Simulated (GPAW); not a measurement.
# TlAg3Te2: what the settings do to the optical spectrum

How far do the settings move the optical read-outs of TlAg3Te2?

Calculated with GPAW 26.7.0; DFT, PBE, plane-wave PAW (GPAW data sets), scalar-relativistic, RPA, optical limit.

Report form: the programs' logs are mostly left out.

## 1. Set-up

Symmetry: Cmmm, No. 65, orthorhombic system. The conventional cell has a = 4.600 Å, b = 15.450 Å, c = 4.760 Å, α = 90.00°, β = 90.00°, γ = 90.00°. Tl has 4 Te at 3.06 Å and 4 Ag at 3.31 Å nearest. Nearest to Te lie 6 Ag at 3.00 to 3.44 Å and 2 Tl at 3.06 Å. Nearest to Ag lie 2 Ag at 3.05 Å and 4 Te at 3.44 Å. Ag has 4 Te at 3.00 Å and 4 Tl at 3.31 Å nearest. Farther neighbours and most contacts between anions are not listed.

Structure file:

```xyz
6
Lattice="2.3000 -7.7250 0.0000 2.3000 7.7250 0.0000 0.0000 0.0000 4.7600" Properties=species:S:1:pos:R:3 pbc="T T T"
Tl    0.0000    0.0000    0.0000
Te    2.3000   -5.7937    2.3800
Te    2.3000    5.7937    2.3800
Ag    2.3000   -2.8582    0.0000
Ag    2.3000    2.8583    0.0000
Ag    2.3000    0.0000    2.3800
```

## 2. Bands for the response

The response needs many more empty bands than the density does.

This step: DFT, PBE, plane-wave PAW (GPAW data sets), scalar-relativistic, bands at fixed density (GPAW 26.7.0).

nscf.py

```python
from ase.dft.bandgap import bandgap
from gpaw import GPAW, FermiDirac

calc = GPAW('gs.gpw').fixed_density(kpts={'size': (8, 8, 8), 'gamma': True}, nbands=78, convergence={'bands': 72},
                                    occupations=FermiDirac(0.05), txt='nscf.txt')
print('gap (eV)', bandgap(calc, output=None)[0])
print('direct gap (eV)', bandgap(calc, direct=True, output=None)[0])
calc.write('full.gpw', mode='all')
```

Command:

```
$ OMP_NUM_THREADS=1 python nscf.py
```

The job ended after 15 min (1 thread of Intel Xeon Platinum 8488C (Sapphire Rapids), shared host; peak memory 0.73 GiB).

## 3. Dielectric function, RPA

Transitions between filled and empty bands, summed over the zone, give the optical response, so mesh, band count and broadening shape it.

The induced potential is part of this response.

This step: DFT, PBE, plane-wave PAW (GPAW data sets), scalar-relativistic, RPA, optical limit (GPAW 26.7.0).

df.py

```python
from gpaw.response.df import DielectricFunction

df = DielectricFunction('full.gpw', frequencies={'type': 'nonlinear', 'domega0': 0.03, 'omega2': 8},
                        ecut=50,
                        eta=0.15,
                        nbands=72,
                        rate=0.2,
                        txt='df.txt')
for direction in ['x', 'y', 'z']:
    df.get_dielectric_function(xc='RPA', direction=direction, filename=f'df_{direction}.csv')
```

Command:

```
$ OMP_NUM_THREADS=1 python df.py
```

It took 3 min on 1 thread; peak memory 0.84 GiB.

Sum at mesh points, not converged in k. Im ε against photon energy; read off at these points:

| photon energy (eV) | E ∥ x | E ∥ y | E ∥ z |
| --- | --- | --- | --- |
| 0.750 | 27.8 | 45.6 | 32.4 |
| 1.000 | 15.3 | 38.6 | 31.2 |
| 1.250 | 10.6 | 29.9 | 37.5 |
| 1.500 | 9.26 | 20.6 | 30.5 |
| 1.750 | 7.97 | 13.3 | 18.0 |
| 2.000 | 8.65 | 11.9 | 14.0 |
| 2.250 | 8.79 | 8.65 | 12.0 |
| 2.500 | 9.56 | 6.61 | 11.8 |
| 2.750 | 9.74 | 5.53 | 11.3 |
| 3.000 | 11.5 | 6.61 | 11.1 |
| 3.139 | 12.2 | 6.82 | 10.5 |
| 3.250 | 11.8 | 6.32 | 9.87 |
| 3.500 | 10.3 | 6.05 | 7.22 |
| 3.750 | 9.93 | 6.39 | 7.01 |
| 4.000 | 9.81 | 6.04 | 7.56 |
| 4.250 | 9.45 | 5.67 | 6.50 |
| 4.500 | 7.24 | 5.50 | 5.50 |
| 4.750 | 6.08 | 5.69 | 4.91 |
| 5.000 | 5.62 | 5.78 | 4.43 |
| 5.250 | 5.18 | 5.19 | 3.92 |
| 5.500 | 4.94 | 4.93 | 3.46 |
| 5.750 | 4.40 | 4.99 | 3.20 |
| 6.000 | 3.85 | 4.44 | 2.98 |
| 6.250 | 3.33 | 3.63 | 2.60 |
| 6.500 | 3.02 | 3.16 | 2.26 |
| 6.750 | 3.01 | 3.09 | 1.99 |
| 7.000 | 2.82 | 2.97 | 1.88 |
| 7.250 | 2.76 | 2.68 | 1.72 |
| 7.500 | 2.78 | 2.43 | 1.65 |
| 7.750 | 2.42 | 2.39 | 1.59 |
| 8.000 | 1.98 | 2.23 | 1.65 |
| 8.250 | 1.81 | 2.05 | 1.61 |
| 8.500 | 1.70 | 1.93 | 1.43 |
| 8.750 | 1.47 | 1.81 | 1.32 |
| 9.000 | 1.35 | 1.69 | 1.18 |
| 9.250 | 1.35 | 1.52 | 1.12 |
| 9.500 | 1.25 | 1.31 | 1.03 |
| 9.750 | 1.24 | 1.12 | 0.977 |
| 10.000 | 1.15 | 1.05 | 0.884 |
| 10.250 | 1.03 | 0.980 | 0.821 |
| 10.500 | 0.973 | 0.924 | 0.790 |
| 10.750 | 0.903 | 0.906 | 0.784 |
| 11.000 | 0.847 | 0.907 | 0.717 |
| 11.250 | 0.792 | 0.906 | 0.677 |
| 11.500 | 0.738 | 0.894 | 0.648 |
| 11.750 | 0.735 | 0.911 | 0.660 |
| 12.000 | 0.769 | 0.862 | 0.662 |
| 12.250 | 0.755 | 0.882 | 0.661 |
| 12.500 | 0.729 | 0.879 | 0.641 |
| 12.750 | 0.706 | 0.810 | 0.640 |
| 13.000 | 0.702 | 0.796 | 0.628 |
| 13.250 | 0.695 | 0.752 | 0.618 |
| 13.500 | 0.704 | 0.727 | 0.654 |

The Im ε (E ∥ x) has a distinct peak at 3.14 eV. 

## 4. Carrier damping, 0.01 eV

The carriers' scattering rate is a typed number in the Drude term.

Changes to df.py since step 3:

```diff
@@ -6,5 +6,5 @@
                         nbands=72,
-                        rate=0.2,
+                        rate=0.01,
                         txt='df.txt')
-for direction in ['x', 'y', 'z']:
+for direction in ['x']:
     df.get_dielectric_function(xc='RPA', direction=direction, filename=f'df_{direction}.csv')
```

Command:

```
$ OMP_NUM_THREADS=1 python df.py
```

Elapsed: 3 min, on 1 thread; peak memory 0.84 GiB.

The runs together. The Im ε by photon energy; read off at these points:

| photon energy (eV) | base run | carrier damping, 0.01 eV |
| --- | --- | --- |
| 1.00 | 15.3 | 9.74 |
| 1.50 | 9.26 | 7.55 |
| 2.00 | 8.65 | 7.91 |
| 2.50 | 9.56 | 9.18 |
| 3.00 | 11.5 | 11.3 |
| 3.14 | 12.2 | 12.0 |
| 3.50 | 10.3 | 10.2 |
| 4.00 | 9.81 | 9.72 |
| 4.50 | 7.24 | 7.18 |
| 5.00 | 5.62 | 5.57 |
| 5.50 | 4.94 | 4.91 |
| 6.00 | 3.85 | 3.82 |
| 6.50 | 3.02 | 3.00 |
| 7.00 | 2.82 | 2.80 |
| 7.50 | 2.78 | 2.77 |
| 8.00 | 1.98 | 1.97 |
| 8.50 | 1.70 | 1.69 |
| 9.00 | 1.35 | 1.34 |
| 9.50 | 1.25 | 1.24 |
| 10.00 | 1.15 | 1.15 |
| 10.50 | 0.973 | 0.968 |
| 11.00 | 0.847 | 0.843 |
| 11.50 | 0.738 | 0.734 |
| 12.00 | 0.769 | 0.766 |
| 12.50 | 0.729 | 0.726 |
| 13.00 | 0.702 | 0.699 |
| 13.50 | 0.704 | 0.701 |

The Im ε (base run) has a distinct peak at 3.14 eV. 

## 5. ALDA kernel

The adiabatic LDA kernel adds short-range exchange and correlation to the response; in crystals it binds no excitons.

This step: DFT, PBE, plane-wave PAW (GPAW data sets), scalar-relativistic, linear-response TDDFT with the ALDA kernel, optical limit (GPAW 26.7.0).

df.py

```python
from gpaw.response.df import DielectricFunction

df = DielectricFunction('full.gpw', frequencies={'type': 'nonlinear', 'domega0': 0.03, 'omega2': 8},
                        ecut=50,
                        eta=0.15,
                        nbands=72,
                        rate=0.2,
                        txt='df.txt')
for direction in ['x']:
    df.get_dielectric_function(xc='ALDA', direction=direction, filename=f'df_{direction}.csv')
```

Command:

```
$ OMP_NUM_THREADS=1 python df.py
```

Elapsed: 4 min, on 1 thread; peak memory 1.9 GiB.

The runs together. Im ε against photon energy; read off at these points:

| photon energy (eV) | base run | ALDA kernel |
| --- | --- | --- |
| 1.00 | 15.3 | 15.3 |
| 1.50 | 9.26 | 9.37 |
| 2.00 | 8.65 | 8.79 |
| 2.50 | 9.56 | 9.82 |
| 3.00 | 11.5 | 11.8 |
| 3.14 | 12.2 | 12.6 |
| 3.50 | 10.3 | 10.5 |
| 4.00 | 9.81 | 10.1 |
| 4.50 | 7.24 | 7.24 |
| 5.00 | 5.62 | 5.70 |
| 5.50 | 4.94 | 5.06 |
| 6.00 | 3.85 | 3.93 |
| 6.50 | 3.02 | 3.09 |
| 7.00 | 2.82 | 2.89 |
| 7.50 | 2.78 | 2.85 |
| 8.00 | 1.98 | 2.01 |
| 8.50 | 1.70 | 1.72 |
| 9.00 | 1.35 | 1.38 |
| 9.50 | 1.25 | 1.27 |
| 10.00 | 1.15 | 1.18 |
| 10.50 | 0.973 | 0.994 |
| 11.00 | 0.847 | 0.865 |
| 11.50 | 0.738 | 0.756 |
| 12.00 | 0.769 | 0.792 |
| 12.50 | 0.729 | 0.749 |
| 13.00 | 0.702 | 0.723 |
| 13.50 | 0.704 | 0.727 |

The Im ε (base run) has a distinct peak at 3.14 eV. 

## 6. Fewer bands

Transitions reach only as high as the empty bands summed, and the bands left out also lower the static response.

This step: DFT, PBE, plane-wave PAW (GPAW data sets), scalar-relativistic, RPA, optical limit (GPAW 26.7.0).

df.py

```python
from gpaw.response.df import DielectricFunction

df = DielectricFunction('full.gpw', frequencies={'type': 'nonlinear', 'domega0': 0.03, 'omega2': 8},
                        ecut=50,
                        eta=0.15,
                        nbands=49,
                        rate=0.2,
                        txt='df.txt')
for direction in ['x']:
    df.get_dielectric_function(xc='RPA', direction=direction, filename=f'df_{direction}.csv')
```

Command:

```
$ OMP_NUM_THREADS=1 python df.py
```

Run time: 1.7 min. Hardware: 1 thread; peak memory 0.84 GiB.

The runs together. Table of Im ε by photon energy; read off at these points:

| photon energy (eV) | base run | fewer bands |
| --- | --- | --- |
| 1.00 | 15.3 | 15.2 |
| 1.50 | 9.26 | 9.19 |
| 2.00 | 8.65 | 8.49 |
| 2.50 | 9.56 | 9.35 |
| 3.00 | 11.5 | 11.1 |
| 3.14 | 12.2 | 11.9 |
| 3.18 | 12.2 | 11.9 |
| 3.50 | 10.3 | 10.1 |
| 4.00 | 9.81 | 9.71 |
| 4.50 | 7.24 | 7.30 |
| 5.00 | 5.62 | - |
| 5.50 | 4.94 | - |
| 6.00 | 3.85 | - |
| 6.50 | 3.02 | - |
| 7.00 | 2.82 | - |
| 7.50 | 2.78 | - |
| 8.00 | 1.98 | - |
| 8.50 | 1.70 | - |
| 9.00 | 1.35 | - |
| 9.50 | 1.25 | - |
| 10.00 | 1.15 | - |
| 10.50 | 0.973 | - |
| 11.00 | 0.847 | - |
| 11.50 | 0.738 | - |
| 12.00 | 0.769 | - |
| 12.50 | 0.729 | - |
| 13.00 | 0.702 | - |
| 13.50 | 0.704 | - |

The Im ε (base run) has a distinct peak at 3.14 eV. 

## 7. Summary of results

In words: The carriers' damping of 0.2 eV is typed, not computed; it shapes the response at the lowest energies. Spin-orbit coupling is left out although heavy atoms are present. The curves end at 14 eV, about where the summed bands run out. In this version of GPAW the matrix elements of the optical limit are incomplete, which can lower ε − 1 by up to a tenth where first-row anions or d states rule, and shift it by more in d metals. GPAW's carrier term has the form −ωp²/(ω + i·rate)², which damps like twice the rate and fails at low energy, so the curves leave the lowest energies out. In the base run the sum runs over mesh points 0.18 Å⁻¹ apart with no interpolation, so peaks are partly noise of the mesh, and the Drude plasma energy, a sum over the Fermi surface, isn't converged.

[Machine, clock and banner lines and Python warnings are left out of the logs.]

[Logs are printed without paths, hosts, clocks, repeated set-up lines and the standing remarks that a program may print on its own settings, such as how far it seeks lower states.]

[Hosts, paths, dates, database ids (printed as entryN), source tags and the programs' standing remarks are cut or masked in the printed files.]
